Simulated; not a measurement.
# AgO2 (model structure) sheet: optical absorption, part 2 of 2

Wanted: the polarisability per area and the absorbance of a AgO2 (model structure) sheet. The structure is a model built here, which may or may not match a known phase.

DFT, PBE, plane-wave PAW, default files, scalar-relativistic, independent-particle optical response without local fields.

So far: Set-up; Relaxation.

**3. Ground state and bands**

First the ground state: is it a metal or has it a gap?

This step: DFT, PBE, plane-wave PAW, default files, scalar-relativistic, ground state.

The cell differs from the one that the last finished run ended in (c 32.442 → 19.420 Å).

The input, input.yaml:

```yaml
crystal:
  lattice:
    - [3.0649041387, 0.0, 0.0]
    - [0.0, 4.624198298, 0.0]
    - [0.0, 0.0, 19.42]
  atoms:
    - { symbol: Ag, position: [0.0, 0.0, 0.5486185201] }
    - { symbol: Ag, position: [0.5, 0.5, 0.4513814799] }
    - { symbol: O, position: [0.0, 0.5, 0.5221914414] }
    - { symbol: O, position: [0.0, 0.5, 0.3862115633] }
    - { symbol: O, position: [0.5, 0.0, 0.4778085586] }
    - { symbol: O, position: [0.5, 0.0, 0.6137884367] }
kpoints:
  mp_grid: { grid: [9, 6, 1] }
  band_path:
    path:
      - [0.0, 0.0, 0.0]
      - [0.5, 0.0, 0.0]
      - [0.5, 0.5, 0.0]
      - [0.0, 0.5, 0.0]
      - [0.0, 0.0, 0.0]
      - [0.5, 0.5, 0.0]
    npoints: 12
scf:
  occupations: { method: fermi_dirac, width: 0.05 }
  n_extra_bands: 10
hamiltonian:
  xc: pbe
  pseudopotentials: { kind: paw }
output:
  forces: true
  stress: true
  populations: true
  write_bands: true
  write_density: true
  write_potential: true
  elf: true
  volumetric_format: npy
```

On the command line:

```bash
$ dft run input.yaml --threads 4 --pin off --max-ram 8192MiB --backend cpu --events-out ev --progress --plain --runs-dir out
```

Numbers of over 12 decimals in the logs are rounded to 6 here.

Output:

```text
[...]
Crystal: 6 atoms, lattice volume = 275.234 Å³
Basis set: ecut = 420 eV, 5369 PW (Γ), exchange–correlation on 48×64×270 points (8 copies of the dense FFT grid, shifted against one another)
Bands: 41, of which v1, the nominal top of the filled ones, is band 31 counted from 1 (30 counted from 0)
Symmetry: 8 space group operations
[...]
k-points: 20 of 54
[...]
SCF iter   1: F=—  HF=-17438.369938 eV  |F-HF|=—  |Δ(HF+E_count)|=         —  Δρ=6.30e-3  dr2=5.38e-2  ethr=1.77e-3  ⟨swp⟩=8.0  Hψ=3729  notcnv=0  defer=19
[...]
SCF iter   8: F=-17438.361543 eV  HF=-17438.361542 eV  |F-HF|=1.84e-7  |Δ(HF+E_count)|=   4.33e-7  Δρ=4.11e-6  dr2=7.39e-8  ethr=1.61e-10  ⟨swp⟩=19.4  Hψ=6718  notcnv=0
SCF 1 converged in 8 iterations: F = -17438.361543 eV  dr2 = 7.39e-8
[...]
NSCF: frozen V_eff on 61 k-points
WARN: The output density's exchange-correlation potential varies sharply where the density is thin. Do not read a vacuum level from v_tot or v_xc, or from such a field of the output density. On a cell that repeats whose density bears no net charge and no dipole along the vacuum's axis use v_es (v_loc + v_h of the components); under efield.dipole_correction with no amplitude use v_es + v_field, which holds any externa [...]
SCF converged after 8 iterations
Free energy (F): -17438.361543 eV
[...]
Internal energy: -17438.319783 eV  (E = F + TS)
E sigma→0 (E₀):  -17438.340663 eV
Entropy (-TS):   -0.041760 eV (-6.960 meV/atom)
Fermi energy:    -3.522093 eV
[...]
--- Forces (eV/Å), atoms counted from 1 ---
  atom   1  Ag     0.00000000    -0.00000000     0.00610983
  atom   2  Ag    -0.00000000     0.00000000    -0.00610983
  atom   3  O     -0.00000000     0.00000000     0.00190656
  atom   4  O      0.00000000    -0.00000000     0.00387855
  atom   5  O      0.00000000    -0.00000000    -0.00190656
  atom   6  O     -0.00000000     0.00000000    -0.00387855
  max |Σ_I F_I| component: 0.00e0 eV/Å
--- Stress (GPa, compression-positive) ---
        0.000986      -0.000000       0.000000
       -0.000000       0.010297      -0.000000
        0.000000      -0.000000      -0.003212
  P = ⅓ Tr σ = 0.0027 GPa (0.027 kbar)
--- Band table (eV; the first three rows and the last of 20) ---
  k-point 0: bands = [... 27 lower, -4.8283, -4.2512, -4.0970, -4.0831, -3.5559, -1.7634, -1.6203, 1.7189, ... 6 higher]
  k-point 1: bands = [... 27 lower, -4.7791, -4.1663, -4.0951, -3.6080, -3.4810, -1.7470, -1.6231, 1.9936, ... 6 higher]
  k-point 2: bands = [... 27 lower, -4.8496, -4.2019, -4.1404, -3.2724, -3.0745, -1.7070, -1.6357, 2.7964, ... 6 higher]
  k-point 19: bands = [... 27 lower, -5.9186, -3.8465, -3.8465, -3.0909, -3.0909, -2.5029, -2.5029, 5.7258, ... 6 higher]
--- Löwdin populations: 6 sites ---
  site symbol       q [e]
     0     Ag     17.5689
     1     Ag     17.5689
     2      O      6.6994
     3      O      6.5757
     4      O      6.6994
     5      O      6.5757
  spilling = 0.005029 (of n_electrons = 62.000000)
```

Wall time 7.1 s (4 threads of Arm Neoverse V2, shared host); peak memory 0.77 GiB.

Reading the cycles: dr2 is the Hartree energy of the density residual (eV), the measure of convergence; HF is the Harris–Foulkes estimate of the energy, which meets the free energy F at convergence.

Numbers from this step:

```
free energy         : -17438.3615 eV
Fermi energy        : -3.522 eV
electrons           : 62
symmetry operations : 8
gap on the path     : 0 eV
```

There are states at the Fermi level within the smearing, so the occupations stay smeared and the carriers get a Drude term. The cell is left with forces up to 0.01 eV/Å after its relaxation.

Electronic bands along the path, in eV, zero at the Fermi level; # counts the bands kept:

```
  point    #16    #17    #18    #19    #20   #21   #22   #23
      Γ  -1.31  -0.73  -0.57  -0.56  -0.03  1.76  1.90  5.24
halfway  -1.56  -0.98  -0.97  -0.26  -0.21  0.98  1.09  6.87
      X  -1.93  -1.62  -1.62  -0.11  -0.11  1.11  1.11  9.61
halfway  -2.49  -0.56  -0.56  -0.02  -0.02  1.10  1.10  9.50
      S  -2.65  -0.32  -0.32   0.45   0.45  1.03  1.03  9.30
halfway  -1.23  -0.51  -0.51   0.27   0.27  1.03  1.03  8.45
      Y  -1.54  -0.67  -0.67   0.48   0.48  1.86  1.86  7.47
halfway  -1.28  -0.66  -0.59   0.13   0.24  1.79  1.89  5.86
      Γ  -1.31  -0.73  -0.57  -0.56  -0.03  1.76  1.90  5.24
halfway  -1.15  -0.73  -0.54  -0.15   0.01  1.01  1.07  7.24
      S  -2.65  -0.32  -0.32   0.45   0.45  1.03  1.03  9.30
```

Valence density in the ca plane at fractional y = 0.000, with atoms of Ag and O within 0.2 Å of it. It is the smooth field of the valence electrons, not physical close to the nuclei.

Values in e/Å³, 5 rows by 16 columns, each cell a mean:
```
 0  0  0  0  0  0  0  0  0  1  8  2  0  0  0  0
 0  0  0  0  0  0  0  0  1  2  1  2  1  0  0  0
 0  0  0  0  0  0  0  0  1  5  0  3  3  0  0  0
 0  0  0  0  0  0  0  0  0  1  2  1  1  0  0  0
 0  0  0  0  0  0  0  0  0  1 11  3  0  0  0  0
```
Atoms in or near the plane, at fractional coordinates: Ag at (0.55, 0.00), O at (0.48, 0.50), O at (0.61, 0.50).

Electrostatic potential energy in the ca plane at fractional y = 0.000, with atoms of Ag and O within 0.2 Å of it. With pseudopotentials it is smooth inside the atoms' cores, unlike the true potential.

Ten even steps from '0' (-44 eV) to '9' (5 eV), each cell a mean:
```
99999999999999999999999998730003799999999999
99999999999999999999999998863236789999999999
99999999999999999999999951377675227999999999
99999999999999999999999810058882004999999999
99999999999999999999999830058883005999999999
99999999999999999999999985675456568999999999
99999999999999999999999998741014899999999999
99999999999999999999999998730003799999999999
```
Atoms in or near the plane, at fractional coordinates: Ag at (0.55, 0.00), O at (0.48, 0.50), O at (0.61, 0.50).

**4. Spectrum**

The spectrum is a sum over vertical transitions between filled and empty bands at the fixed density, so many empty bands are needed.

This step: DFT, PBE, plane-wave PAW, default files, scalar-relativistic, independent-particle optical response without local fields.

input.yaml, the sections that differ from step 3:

```yaml
kpoints:
  mp_grid: { grid: [11, 8, 1] }
scf:
  occupations: { method: fermi_dirac, width: 0.1 }
output:
  optics:
    e_range: [0, 15]
    de: 0.05
    sigma: 0.1
    drude_damping: 0.1
    nscf_kmesh: { grid: [16, 12, 1] }
    bands: { spectra_wanted_up_to: 15 }
# crystal, hamiltonian: as in step 3
```

Output:

```text
[...]
Crystal: 6 atoms, lattice volume = 275.234 Å³
Basis set: ecut = 420 eV, 5369 PW (Γ)
Bands: 38, of which v1, the nominal top of the filled ones, is band 31 counted from 1 (30 counted from 0)
Symmetry: 8 space group operations
[...]
k-points: 30 of 88
[...]
SCF iter   1: F=—  HF=-17438.432241 eV  |F-HF|=—  |Δ(HF+E_count)|=         —  Δρ=6.69e-3  dr2=8.84e-2  ethr=1.77e-3  ⟨swp⟩=8.1  Hψ=5250  notcnv=0
[...]
SCF iter  12: F=-17438.422718 eV  HF=-17438.422718 eV  |F-HF|=4.00e-11  |Δ(HF+E_count)|=  1.93e-10  Δρ=4.94e-8  dr2=7.26e-12  ethr=1.00e-12  ⟨swp⟩=3.9  Hψ=3373  notcnv=0
SCF 1 converged in 12 iterations: F = -17438.422718 eV  dr2 = 7.26e-12
[...]
WARN: output.optics: on 12 of the rows wanted, those up to 15.000 eV, the energy-loss function is not bounded in the bands left out, and is left empty along some axis. In full: what the bands over the 87 summed would add to eps1, eps2 and the energy-loss function is held between a lower and an upper bound (12 Lanczos steps). eps1, eps2 and their loss function (loss_summed_bands) are given on every row as the summed b [...]
SCF converged after 12 iterations
Free energy (F): -17438.422718 eV
[...]
Internal energy: -17438.267717 eV  (E = F + TS)
E sigma→0 (E₀):  -17438.345217 eV
Entropy (-TS):   -0.155001 eV (-25.833 meV/atom)
Fermi energy:    -3.481965 eV
[...]
--- Band table (eV; the first three rows and the last of 30) ---
  k-point 0: bands = [... 27 lower, -4.8192, -4.2405, -4.1030, -4.0797, -3.5561, -1.7532, -1.6108, 1.7272, ... 3 higher]
  k-point 1: bands = [... 27 lower, -4.7721, -4.1655, -4.0870, -3.7834, -3.5121, -1.7438, -1.6122, 1.8818, ... 3 higher]
  k-point 2: bands = [... 27 lower, -4.7935, -4.1925, -4.1141, -3.3837, -3.2602, -1.7186, -1.6179, 2.3430, ... 3 higher]
  k-point 29: bands = [... 27 lower, -5.9746, -3.8507, -3.8507, -3.0640, -3.0640, -2.4876, -2.4876, 5.7514, ... 3 higher]
```

Wall time 1.8 min (4 threads); peak memory 2 GiB; 6.8 min of CPU time.

Numbers from this step:

```
strongest absorbance peak                           : 2.911 eV
peak absorbance                                     : 21.21 %
bands summed                                        : 87
spectra valid up to                                 : 22.54 eV
program's estimate of the k-sum error in Im epsilon : 0.05 %
electrons in the f-sum                              : 23.74
```

The absorbance of the free sheet has structure finer than the step of the table below, so its rows give means over 0.5 eV, whole bins alone (the curve runs from 0.3 to 15 eV). Peaks (eV: height): E ∥ x 0.75: 5.03, 2.30: 17.6, 2.90: 21.2, 7.05: 4.91, 12.10: 10.1; E ∥ y 0.65: 13.4, 2.05: 6.43, 14.50: 8.82.

Table of absorbance of the free sheet by photon energy; means over each step:

```
photon energy (eV)  E ∥ x (%)  E ∥ y (%)
               1.0       1.95       4.81
               1.5       4.69       1.52
               2.0       13.2       4.72
               2.5       13.8       1.26
               3.0       19.0       1.23
               3.5       11.2      0.633
               4.0       6.32      0.787
               4.5       1.89       1.09
               5.0      0.836      0.330
               5.5      0.555      0.899
               6.0      0.844       2.10
               6.5      0.906       1.66
               7.0       3.99       1.85
               7.5       3.45       1.65
               8.0       2.68       1.66
               8.5       2.16       1.68
               9.0       2.54       1.95
               9.5       3.97       2.67
              10.0       2.97       2.94
              10.5       2.89       2.97
              11.0       3.88       2.88
              11.5       4.69       3.42
              12.0       8.24       4.44
              12.5       8.52       5.62
              13.0       6.49       6.86
              13.5       6.79       7.34
              14.0       6.37       6.81
              14.5       6.43       8.40
```

The Im polarisability per area has structure finer than the step of the table below, so its rows give means over 0.5 eV, whole bins alone (the curve runs from 0.3 to 15 eV). Peaks (eV: height): E ∥ x 0.70: 11.6, 1.45: 6.74, 1.95: 14.8, 2.25: 15.0, 2.90: 14.8; E ∥ y 0.65: 37.6.

Im polarisability per area against photon energy; means over each step:

```csv
photon energy (eV),E ∥ x (Å),E ∥ y (Å)
1.0,3.54,9.01
1.5,5.13,1.62
2.0,12.0,3.90
2.5,10.4,0.822
3.0,12.6,0.653
3.5,5.76,0.288
4.0,2.74,0.309
4.5,0.689,0.384
5.0,0.265,0.104
5.5,0.160,0.257
6.0,0.221,0.563
6.5,0.221,0.409
7.0,0.932,0.422
7.5,0.751,0.352
8.0,0.541,0.331
8.5,0.409,0.316
9.0,0.454,0.348
9.5,0.682,0.454
10.0,0.483,0.476
10.5,0.445,0.459
11.0,0.577,0.423
11.5,0.673,0.483
12.0,1.18,0.608
12.5,1.17,0.749
13.0,0.839,0.891
13.5,0.849,0.923
14.0,0.764,0.820
14.5,0.745,0.995
```

Table of Re polarisability per area by photon energy:

| photon energy (eV) | E ∥ x (Å) | E ∥ y (Å) |
| --- | --- | --- |
| 0.5 | 8.32 | -13.0 |
| 1.0 | 3.59 | -17.3 |
| 1.5 | 8.11 | -5.25 |
| 2.0 | 5.71 | -2.52 |
| 2.5 | -1.90 | -3.17 |
| 3.0 | -2.97 | -1.78 |
| 3.5 | -5.60 | -1.14 |
| 4.0 | -5.81 | -0.473 |
| 4.5 | -3.58 | -0.427 |
| 5.0 | -2.05 | -0.153 |
| 5.5 | -1.32 | 0.258 |
| 6.0 | -0.694 | 0.0479 |
| 6.5 | -0.269 | 0.0978 |
| 7.0 | -0.0317 | 0.163 |
| 7.5 | -0.461 | 0.143 |
| 8.0 | -0.380 | 0.232 |
| 8.5 | -0.206 | 0.298 |
| 9.0 | 0.0898 | 0.375 |
| 9.5 | 0.127 | 0.467 |
| 10.0 | -0.157 | 0.370 |
| 10.5 | 0.215 | 0.361 |
| 11.0 | 0.218 | 0.425 |
| 11.5 | 0.424 | 0.493 |
| 12.0 | 0.576 | 0.603 |
| 12.5 | -0.227 | 0.557 |
| 13.0 | -0.118 | 0.421 |
| 13.5 | -0.295 | 0.315 |
| 14.0 | -0.207 | 0.248 |
| 14.5 | -0.144 | 0.171 |
| 15.0 | -0.118 | 0.0295 |

**5. Outcome**

```yaml
gap_on_the_path: 0 eV
strongest_absorbance_peak: 2.91 eV
peak_absorbance: 21.2 %
```

At this level (PBE, independent particles) the AgO2 sheet is metallic or nearly so and absorbs 17.6 % of green light at normal incidence (E ∥ x). In the base run the highest peak of the absorbance, the carriers’ rise at the lowest energies apart, is 21.2 % of normally incident light, at 2.91 eV (E ∥ x, up to 15 eV). The carriers' damping of 0.1 eV is typed, not computed; it shapes the response at the lowest energies. The run has no spin polarisation; magnetic order or correlation, untested here, could change the spectrum. In the base run the cell is 19.4 Å high, and the in-plane polarisability is (ε − 1) times that height over 4π; a run in another cell uses its own height. The Fermi-Dirac width of 0.1 eV acts as an electron temperature of 1200 K in the carriers' term.

[Logs are printed without paths, hosts, clocks, repeated set-up lines and the standing remarks that a program may print on its own settings, such as how far it seeks lower states.]

[Hosts, paths, dates, database ids (printed as entryN), source tags and the programs' standing remarks are cut or masked in the printed files.]
